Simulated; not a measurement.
## Ta2O5 (98 atoms): melt and quench

Wanted: the structure of Ta2O5 (98 atoms) in the melt and after a fast quench.

Program: an electronic-structure code. Level of theory: Kohn-Sham DFT, PBE, PAW (set soft_2), plane waves. Results are calculated unless marked as measured.

**Experiments to compare with.** An annealed ion-beam-sputtered amorphous Ta2O5 film was measured at room temperature by normal-incidence synchrotron X-ray total scattering, showing a very weak O-O contribution (“Deep insights into the local structure of amorphous Ta2O5 thin films by X-ray pair distribution function analysis”, 2021, arxiv:2111.13554): nearest O–O distance 2.7 Å; number of O about Ta 6.5 (by electron diffraction PDF + RMC refinement).

### 1. Starting point

The cell holds 98 atoms: 70 O and 28 Ta. Its edges and angles: a = 11.112 Å, b = 11.112 Å, c = 11.112 Å, α = 90.0°, β = 90.0°, γ = 90.0°. 98 atoms (70 O, 28 Ta) packed at random in a cube at 7.49 g/cm³ and pushed apart as soft spheres, cations and anions kept from their own kind; a start for melting by ab initio MD, not an equilibrated structure.

What the set-up can't give: Sampling is at Γ alone, for a cell whose shortest periodic width is 11 Å. The levels lack spin–orbit coupling, which is large for the heavy elements here.

### 2. Single point at the start

A single point comes first, to see the forces before anything moves.

The input, input.yaml:

```yaml
crystal:
  lattice:
    - [11.1116, 0.0, 0.0]
    - [0.0, 11.1116, 0.0]
    - [0.0, 0.0, 11.1116]
  atoms:
    - { symbol: O, position: [0.20536, 0.07074, 0.62485] }
    - { symbol: O, position: [0.33089, 0.96343, 0.33495] }
    - { symbol: O, position: [0.1067, 0.46484, 0.37024] }
    - { symbol: O, position: [0.33079, 0.74252, 0.4594] }
    - { symbol: O, position: [0.98828, 0.72323, 0.46921] }
    - { symbol: O, position: [0.08876, 0.73019, 0.02421] }
    - { symbol: O, position: [0.2724, 0.5188, 0.46934] }
    - { symbol: O, position: [0.19993, 0.18189, 0.15538] }
    - { symbol: O, position: [0.45597, 0.58806, 0.42824] }
    - { symbol: O, position: [0.58708, 0.04646, 0.23398] }
    - { symbol: O, position: [0.64517, 0.94309, 0.6518] }
    - { symbol: O, position: [0.08834, 0.91377, 0.55781] }
    - { symbol: O, position: [0.14607, 0.69283, 0.6782] }
    - { symbol: O, position: [0.41162, 0.33503, 0.45609] }
    - { symbol: O, position: [0.61429, 0.87757, 0.83872] }
    - { symbol: O, position: [0.66547, 0.28448, 0.9118] }
    - { symbol: O, position: [0.87915, 0.55957, 0.5803] }
    - { symbol: O, position: [0.60523, 0.35023, 0.73226] }
    - { symbol: O, position: [0.35069, 0.57678, 0.64454] }
    - { symbol: O, position: [0.4191, 0.31033, 0.65489] }
    - { symbol: O, position: [0.16901, 0.56387, 0.20025] }
    - { symbol: O, position: [0.38243, 0.23899, 0.85385] }
    - { symbol: O, position: [0.37328, 0.61684, 0.24772] }
    - { symbol: O, position: [0.88819, 0.33699, 0.94041] }
    - { symbol: O, position: [0.35176, 0.48313, 0.06067] }
    - { symbol: O, position: [0.07655, 0.10757, 0.43645] }
    - { symbol: O, position: [0.50621, 0.34563, 0.20392] }
    - { symbol: O, position: [0.23796, 0.6054, 0.88089] }
    - { symbol: O, position: [0.46743, 0.42514, 0.88887] }
    - { symbol: O, position: [0.62125, 0.37725, 0.50384] }
    - { symbol: O, position: [0.27149, 0.29975, 0.3009] }
    - { symbol: O, position: [0.95565, 0.24718, 0.77437] }
    - { symbol: O, position: [0.47896, 0.11518, 0.48675] }
    - { symbol: O, position: [0.28457, 0.8328, 0.89937] }
    - { symbol: O, position: [0.70496, 0.7072, 0.89295] }
    - { symbol: O, position: [0.73936, 0.3186, 0.17018] }
    - { symbol: O, position: [0.71197, 0.4791, 0.89961] }
    - { symbol: O, position: [0.9945, 0.44129, 0.80595] }
    - { symbol: O, position: [0.50534, 0.74076, 0.71849] }
    - { symbol: O, position: [0.93915, 0.49295, 0.05559] }
    - { symbol: O, position: [0.07636, 0.55955, 0.5443] }
    - { symbol: O, position: [0.64497, 0.98003, 0.44673] }
    - { symbol: O, position: [0.96746, 0.32145, 0.38566] }
    - { symbol: O, position: [0.73567, 0.6403, 0.70439] }
    - { symbol: O, position: [0.85535, 0.83405, 0.6422] }
    - { symbol: O, position: [0.55683, 0.5376, 0.2625] }
    - { symbol: O, position: [0.79903, 0.06145, 0.59609] }
    - { symbol: O, position: [0.8936, 0.68764, 0.04118] }
    - { symbol: O, position: [0.57443, 0.85073, 0.15467] }
    - { symbol: O, position: [0.09127, 0.39091, 0.97413] }
    - { symbol: O, position: [0.26781, 0.04348, 0.02723] }
    - { symbol: O, position: [0.56179, 0.06031, 0.0356] }
    - { symbol: O, position: [0.68835, 0.58595, 0.50797] }
    - { symbol: O, position: [0.45072, 0.73047, 0.95359] }
    - { symbol: O, position: [0.20588, 0.73204, 0.30296] }
    - { symbol: O, position: [0.83721, 0.12738, 0.32244] }
    - { symbol: O, position: [0.08363, 0.34594, 0.56348] }
    - { symbol: O, position: [0.02487, 0.76543, 0.82042] }
    - { symbol: O, position: [0.28254, 0.13112, 0.44997] }
    - { symbol: O, position: [0.73439, 0.69731, 0.21528] }
    - { symbol: O, position: [0.99895, 0.93227, 0.33753] }
    - { symbol: O, position: [0.56642, 0.79873, 0.52569] }
    - { symbol: O, position: [0.77407, 0.99556, 0.18269] }
    - { symbol: O, position: [0.11909, 0.9212, 0.97143] }
    - { symbol: O, position: [0.9478, 0.89045, 0.09545] }
    - { symbol: O, position: [0.12335, 0.1967, 0.91925] }
    - { symbol: O, position: [0.59099, 0.07892, 0.79817] }
    - { symbol: O, position: [0.78204, 0.98449, 0.8635] }
    - { symbol: O, position: [0.89307, 0.543, 0.24416] }
    - { symbol: O, position: [0.32158, 0.91217, 0.7186] }
    - { symbol: Ta, position: [0.40721, 0.10536, 0.69091] }
    - { symbol: Ta, position: [0.64513, 0.18676, 0.37634] }
    - { symbol: Ta, position: [0.17478, 0.4898, 0.71392] }
    - { symbol: Ta, position: [0.21638, 0.2509, 0.72852] }
    - { symbol: Ta, position: [0.36433, 0.2754, 0.06434] }
    - { symbol: Ta, position: [0.7524, 0.14387, 0.03827] }
    - { symbol: Ta, position: [0.80484, 0.42075, 0.7227] }
    - { symbol: Ta, position: [0.84071, 0.26414, 0.54049] }
    [... 14 atom lines left out ...]
    - { symbol: Ta, position: [0.01609, 0.70886, 0.21808] }
    - { symbol: Ta, position: [0.77755, 0.4339, 0.3786] }
    - { symbol: Ta, position: [0.68601, 0.53131, 0.09942] }
    - { symbol: Ta, position: [0.28558, 0.68026, 0.06992] }
    - { symbol: Ta, position: [0.97003, 0.05595, 0.91715] }
    - { symbol: Ta, position: [0.43771, 0.97362, 0.89272] }
kpoints:
  mp_grid: { grid: [1, 1, 1] }
hamiltonian:
  xc: pbe
scf:
  occupations: { method: fermi_dirac, width: 0.293 }
output:
  forces: true
```

The run is started by

```
dft run input.yaml --threads 32 --pin off --max-ram 143360MiB --backend cuda --events-out ev --progress --plain --runs-dir out
```

Numbers of over 12 decimals in the logs are rounded to 6 here.

Output:

```text
band count auto-derived: 524 (N_el = 784.0; filled up to band 392; 490 by the electrons, moments and atoms)
Engine: dft, aarch64-unknown-linux-gnu
Pseudopotentials: kind: paw
Pseudopotential: O, paw, valence charge 6, recommended cutoff 420 eV (normal), O.paw
Pseudopotential: Ta, paw, valence charge 13, recommended cutoff 420 eV (normal), Ta.paw
[... 5 lines on functional and potentials left out ...]
device memory: the entry about to start is reckoned to put 4.1 GiB on a device that reports 182.5 GiB free
GPU FFT provider: cuFFT
GPU libraries: cuBLAS 13.8.1, cuFFT 12.4.0, cuSOLVER 12.3.2
GPU matrix products: emulated (plane waves: as basis.precision tells), large ones in fixed point in workspaces of 1.00 GiB
Crystal: 98 atoms, lattice volume = 1371.923 Å³
Basis set: ecut = 420 eV, 26865 PW (Γ), exchange–correlation on 150×150×150 points (8 copies of the dense FFT grid, shifted against one another)
Bands: 524, of which v1, the nominal top of the filled ones, is band 392 counted from 1 (391 counted from 0)
Symmetry: 1 space group operations
Space group: P1 (ITA 1), of the structure as read, at distance tolerance 1.1e-4 Å
k-points: 1
[... 5 lines on functional and potentials left out ...]
Initial density: superposition of atomic densities (neutral atoms: chi_scale 0, normalization atom), corrected by the library's trained network
Initial wavefunctions: pseudopotential atomic-orbital guess
GPU buffer pool allocated for 421875 grid points (all kernels)
GPU transforms: local potential and band sums: pruned to the plane-wave sphere, on 75×75×75
Functional: x = pbe(κ = 0.804, μ = 0.219515), c = pbe(β = 0.066725)
SCF iter   1: F=—  HF=-317668.323285 eV  |F-HF|=—  |Δ(HF+E_count)|=         —  Δρ=1.70e-2  dr2=9.27e0  ethr=1.77e-3  ⟨swp⟩=5.0  Hψ=1875  notcnv=0
preconditioner: auto → LDOS  [metal: Δε(μ)=0.024 eV  Ē_g=8.371 eV  σ=0.293 eV  W_gap=0.02  n_scr=364 (ndim 8)  ℏωp=23.7 eV  f_vac=0.027  D(μ)=78.98/eV (n_scr^D=750)  β→1.0]
SCF iter   2: F=—  HF=-317667.926362 eV  |F-HF|=—  |Δ(HF+E_count)|=   3.97e-1  Δρ=5.91e-3  dr2=3.85e-1  ethr=1.18e-3  ⟨swp⟩=1.0  Hψ=603  notcnv=0
SCF iter   3: F=—  HF=-317667.908746 eV  |F-HF|=—  |Δ(HF+E_count)|=   1.76e-2  Δρ=2.41e-3  dr2=1.11e-1  ethr=4.91e-5  ⟨swp⟩=2.0  Hψ=840  notcnv=0
SCF iter   4: F=—  HF=-317667.899915 eV  |F-HF|=—  |Δ(HF+E_count)|=   8.83e-3  Δρ=8.95e-4  dr2=1.37e-2  ethr=1.42e-5  ⟨swp⟩=2.0  Hψ=539  notcnv=0
SCF iter   5: F=—  HF=-317667.891981 eV  |F-HF|=—  |Δ(HF+E_count)|=   7.93e-3  Δρ=1.89e-4  dr2=8.99e-4  ethr=1.75e-6  ⟨swp⟩=1.0  Hψ=524  notcnv=0
SCF iter   6: F=—  HF=-317667.894845 eV  |F-HF|=—  |Δ(HF+E_count)|=   2.86e-3  Δρ=4.55e-5  dr2=3.85e-5  ethr=1.15e-7  ⟨swp⟩=3.0  Hψ=821  notcnv=0
SCF iter   7: F=—  HF=-317667.894847 eV  |F-HF|=—  |Δ(HF+E_count)|=   1.75e-6  Δρ=1.49e-5  dr2=4.34e-6  ethr=4.90e-9  ⟨swp⟩=2.0  Hψ=947  notcnv=0
SCF iter   8: F=-317667.894847 eV  HF=-317667.894847 eV  |F-HF|=2.15e-7  |Δ(HF+E_count)|=   5.04e-8  Δρ=4.39e-6  dr2=3.44e-7  ethr=1.28e-10  ⟨swp⟩=4.0  Hψ=1558  notcnv=0
SCF 1 converged in 8 iterations: F = -317667.894847 eV  dr2 = 3.44e-7
  greatest PAW one-centre occupation: 0.999 electrons in one spin orbital (limit 2), on the Ta atom at site 77 (counted from 0), in its partial waves of l = 0
SCF converged after 8 iterations
Free energy (F): -317667.894847 eV
Harris-Foulkes:  -317667.894847 eV  (|F-HF|=2.15e-7)
Internal energy: -317646.488261 eV  (E = F + TS)
E sigma→0 (E₀):  -317657.191554 eV
Entropy (-TS):   -21.406586 eV (-218.435 meV/atom)
Fermi energy:    8.051003 eV
--- Per-component energies (eV) ---
  E_band       = -7088.236247
  E_kinetic    = 21802.106193
  E_local      = -47584.067916  (includes V_loc(G=0)·N_el)
  E_nonlocal   = 3712.322996
  E_hartree    = 16225.142892
  E_xc         = -11052.233123
  E_vxc        = -11994.802124  (∫ρ·V_xc dr)
  E_paw        = -246014.489901  (= ΣΔE_a)
  E_vpaw       = -5474.235828  (= ΣTr[D̂ρ^β])
  E_aug_tail   = 0.162003  (compensation charges beyond the density's cutoff)
  E_ewald      = -54735.431405
  E_smearing   = -21.406586  (= −TS)
  E_closure    = 0.000000  (closes the sum)
  Σ components = -317667.894847   (vs F -317667.894847, Δ=0.00e0)
--- Forces (eV/Å), atoms counted from 1 ---
[... 98 lines of forces left out ...]
  max |Σ_I F_I| component: 3.08e-4 eV/Å
```

Elapsed: 1.7 s, on 1 × NVIDIA GB200 with 32 threads of Arm Neoverse V2, shared host; peak memory 1.4 GiB; 4 s of CPU time.

That memory is the host's; the program planned up to 4.1 GiB on the GPU. Forces of this run were stored rounded, and per-atom blocks of the log weren't kept.

The run gave:

```
free energy            : -317667.8948 eV
free energy per atom   : -3241.5091 eV/atom
SCF cycles             : 8
r.m.s. force component : 2.109 eV/Å
longest force          : 7.29 eV/Å
Fermi energy           : 8.051 eV
```

The r.m.s. force component of 2.1 eV/Å sets the starting point.

Length of the force by element:

```csv
element,coordination,atoms,mean length of the force (eV/Å),spread,least,most
O,all,70,3.20,1.35,0.684,6.15
Ta,all,28,3.76,1.53,1.09,7.29
```

### 3. Melting at 3400 K

The random start is held at a high temperature, to make it forget its packing.

Edit input.yaml of step 2 so:

```diff
@@ -15 +15,8 @@
   forces: true
+md:
+  timestep: 1.5
+  n_steps: 660
+  ensemble: nvt_langevin
+  temperature: 3400
+  initial_velocities: maxwell_boltzmann
+  seed: 4764
```

Output:

```text
Warning: md: disabling space-group detection — thermal motion breaks the input geometry's symmetry, so no spatial operation reduces the k-mesh or symmetrises the density; time reversal is kept, so that k and −k are solved as one point where they differ and the mesh holds both, and exact exchange and, on two spinor components, a DFT+U term hold to it where the run has them: [...]
[...]
Crystal: 98 atoms, lattice volume = 1371.923 Å³
Basis set: ecut = 420 eV, 26865 PW (Γ), exchange–correlation on 150×150×150 points (8 copies of the dense FFT grid, shifted against one another)
Bands: 524, of which v1, the nominal top of the filled ones, is band 392 counted from 1 (391 counted from 0)
Symmetry: 1 space group operations
k-points: 1
[...]
SCF iter   1: F=—  HF=-317668.323286 eV  |F-HF|=—  |Δ(HF+E_count)|=         —  Δρ=1.70e-2  dr2=9.27e0  ethr=1.77e-3  ⟨swp⟩=5.0  Hψ=1875  notcnv=0
[...]
SCF iter   2: F=—  HF=-317667.926372 eV  |F-HF|=—  |Δ(HF+E_count)|=   3.97e-1  Δρ=5.91e-3  dr2=3.85e-1  ethr=1.18e-3  ⟨swp⟩=1.0  Hψ=603  notcnv=0
[...]
SCF iter   9: F=-317667.894847 eV  HF=-317667.894847 eV  |F-HF|=1.46e-8  |Δ(HF+E_count)|=   4.02e-8  Δρ=1.25e-6  dr2=2.58e-8  ethr=1.25e-11  ⟨swp⟩=4.0  Hψ=1558  notcnv=0
SCF 1 converged in 9 iterations: F = -317667.894847 eV  dr2 = 2.58e-8
[...]
md step     0: t =     0.00 fs  T =  3365.3 K  F+E_penalty+E_count = -317667.89484705 eV  E_kin = 42.629948 eV  (9 SCF iters)
[... from here on, the SCF cycles and remarks between the steps are left out ...]
md step     1: t =     1.50 fs  T =  3408.9 K  F+E_penalty+E_count = -317668.37364610 eV  E_kin = 43.181582 eV  (8 SCF iters)
md step    42: t =    63.00 fs  T =  6626.1 K  F+E_penalty+E_count = -317762.56128609 eV  E_kin = 83.935803 eV  (8 SCF iters)
md step    84: t =   126.00 fs  T =  5043.9 K  F+E_penalty+E_count = -317796.97878228 eV  E_kin = 63.893521 eV  (9 SCF iters)
md step   126: t =   189.00 fs  T =  4741.1 K  F+E_penalty+E_count = -317821.80971338 eV  E_kin = 60.057465 eV  (9 SCF iters)
md step   168: t =   252.00 fs  T =  4042.0 K  F+E_penalty+E_count = -317832.68707737 eV  E_kin = 51.201738 eV  (10 SCF iters)
md step   210: t =   315.00 fs  T =  3744.9 K  F+E_penalty+E_count = -317842.57655750 eV  E_kin = 47.437985 eV  (13 SCF iters)
md step   252: t =   378.00 fs  T =  3855.7 K  F+E_penalty+E_count = -317856.72707042 eV  E_kin = 48.842246 eV  (8 SCF iters)
md step   294: t =   441.00 fs  T =  3599.7 K  F+E_penalty+E_count = -317856.77448920 eV  E_kin = 45.598856 eV  (11 SCF iters)
md step   336: t =   504.00 fs  T =  3129.5 K  F+E_penalty+E_count = -317862.13551403 eV  E_kin = 39.643345 eV  (10 SCF iters)
md step   378: t =   567.00 fs  T =  3182.6 K  F+E_penalty+E_count = -317859.88037086 eV  E_kin = 40.315384 eV  (8 SCF iters)
md step   420: t =   630.00 fs  T =  3442.0 K  F+E_penalty+E_count = -317861.31263520 eV  E_kin = 43.600936 eV  (12 SCF iters)
md step   462: t =   693.00 fs  T =  3304.8 K  F+E_penalty+E_count = -317856.76527677 eV  E_kin = 41.863591 eV  (8 SCF iters)
md step   504: t =   756.00 fs  T =  3463.7 K  F+E_penalty+E_count = -317861.73233335 eV  E_kin = 43.876114 eV  (8 SCF iters)
md step   518: t =   777.00 fs  T =  3258.1 K  F+E_penalty+E_count = -317858.36697901 eV  E_kin = 41.272443 eV  (9 SCF iters)
md step   525: t =   787.50 fs  T =  3393.4 K  F+E_penalty+E_count = -317859.34312208 eV  E_kin = 42.986275 eV  (9 SCF iters)
md step   532: t =   798.00 fs  T =  3393.7 K  F+E_penalty+E_count = -317858.23231186 eV  E_kin = 42.989360 eV  (9 SCF iters)
md step   539: t =   808.50 fs  T =  3119.8 K  F+E_penalty+E_count = -317856.81877291 eV  E_kin = 39.520412 eV  (8 SCF iters)
md step   546: t =   819.00 fs  T =  3090.6 K  F+E_penalty+E_count = -317856.34837399 eV  E_kin = 39.150302 eV  (8 SCF iters)
md step   553: t =   829.50 fs  T =  3420.3 K  F+E_penalty+E_count = -317857.24993258 eV  E_kin = 43.326744 eV  (9 SCF iters)
md step   560: t =   840.00 fs  T =  3472.3 K  F+E_penalty+E_count = -317860.40820298 eV  E_kin = 43.985708 eV  (13 SCF iters)
md step   567: t =   850.50 fs  T =  3834.2 K  F+E_penalty+E_count = -317864.67664053 eV  E_kin = 48.569975 eV  (10 SCF iters)
md step   574: t =   861.00 fs  T =  3570.6 K  F+E_penalty+E_count = -317862.94311251 eV  E_kin = 45.230679 eV  (9 SCF iters)
md step   581: t =   871.50 fs  T =  3312.7 K  F+E_penalty+E_count = -317862.00143388 eV  E_kin = 41.963584 eV  (9 SCF iters)
[...]
md step   623: t =   934.50 fs  T =  3367.1 K  F+E_penalty+E_count = -317860.89653656 eV  E_kin = 42.652038 eV  (8 SCF iters)
md step   630: t =   945.00 fs  T =  3550.0 K  F+E_penalty+E_count = -317860.48268642 eV  E_kin = 44.969610 eV  (11 SCF iters)
md step   637: t =   955.50 fs  T =  3483.6 K  F+E_penalty+E_count = -317859.89725201 eV  E_kin = 44.128025 eV  (8 SCF iters)
md step   644: t =   966.00 fs  T =  3240.2 K  F+E_penalty+E_count = -317856.52018969 eV  E_kin = 41.044870 eV  (10 SCF iters)
md step   651: t =   976.50 fs  T =  3441.4 K  F+E_penalty+E_count = -317858.08544780 eV  E_kin = 43.594448 eV  (9 SCF iters)
md step   658: t =   987.00 fs  T =  3398.8 K  F+E_penalty+E_count = -317856.79940379 eV  E_kin = 43.054011 eV  (8 SCF iters)
md step   659: t =   988.50 fs  T =  3364.5 K  F+E_penalty+E_count = -317857.24682702 eV  E_kin = 42.619263 eV  (8 SCF iters)
md step   660: t =   990.00 fs  T =  3456.0 K  F+E_penalty+E_count = -317857.86805338 eV  E_kin = 43.778804 eV  (11 SCF iters)
SCF converged after 11 iterations
Free energy (F): -317857.868053 eV
[...]
Internal energy: -317854.777750 eV  (E = F + TS)
E sigma→0 (E₀):  -317856.322902 eV
Entropy (-TS):   -3.090303 eV (-31.534 meV/atom)
Fermi energy:    8.424131 eV
[...]
--- Forces (eV/Å), atoms counted from 1 ---
[... 98 lines of forces left out ...]
  max |Σ_I F_I| component: 8.49e-5 eV/Å
--- MD trajectory: 660 steps, t = 0.0 → 990.0 fs ---
  final state: T = 3456.0 K   F+E_penalty+E_count = -317857.86805338 eV   E_kin = 43.778804 eV
```

Wall time 4.6 min (1 × NVIDIA GB200 with 32 threads); peak memory 1.4 GiB.

That memory is the host's.

The program notes that it switched symmetry off.

The trajectory, sampled:

```csv
time (fs),T (K),potential (meV/atom)
0.0,3365,0.0
73.5,6217,-1028.5
136.5,4808,-1351.1
199.5,4521,-1585.7
273.0,3943,-1718.0
336.0,4380,-1891.9
399.0,4078,-1964.8
462.0,3547,-1955.8
535.5,3032,-1963.5
598.5,3252,-1965.4
661.5,3172,-1986.3
724.5,3647,-1988.2
798.0,3394,-1942.2
861.0,3571,-1990.3
924.0,3273,-1960.6
990.0,3456,-1938.5
```

Mean square displacement from the first frame to the last: O 7.0 Å², Ta 2.5 Å².

The mean square displacement by time lag:

```csv
time lag (fs),O (Å²),Ta (Å²)
2,0.00143,1.2e-4
21,0.206,0.0218
42,0.476,0.0740
63,0.674,0.141
82,0.818,0.207
104,0.954,0.276
124,1.09,0.342
144,1.21,0.399
165,1.32,0.456
186,1.44,0.507
207,1.55,0.557
226,1.67,0.603
248,1.78,0.653
268,1.90,0.702
288,2.00,0.745
309,2.09,0.791
330,2.17,0.837
351,2.24,0.883
370,2.31,0.927
392,2.39,0.972
412,2.48,1.02
432,2.57,1.06
453,2.66,1.10
474,2.76,1.14
495,2.85,1.19
```

Over the second half of 990 fs the temperature averages 3332 K with swings of 208 K r.m.s. From first frame to last O has the largest mean square displacement, 7.0 Å² at the end; the farthest move is 5.70 Å. By the end of the lags followed (0.49 ps), the least mobile element has a mean square displacement of 1.2 Å², too little over such short lags to show that the memory of the start is lost. The run spans 0.99 ps, too short for its means to be equilibrium values.

[end of part 1 of 4]

[Logs are printed without paths, hosts, clocks, repeated set-up lines and the standing remarks that a program may print on its own settings, such as how far it seeks lower states.]

[Hosts, paths, dates, database ids (printed as entryN), source tags and the programs' standing remarks are cut or masked in the printed files.]
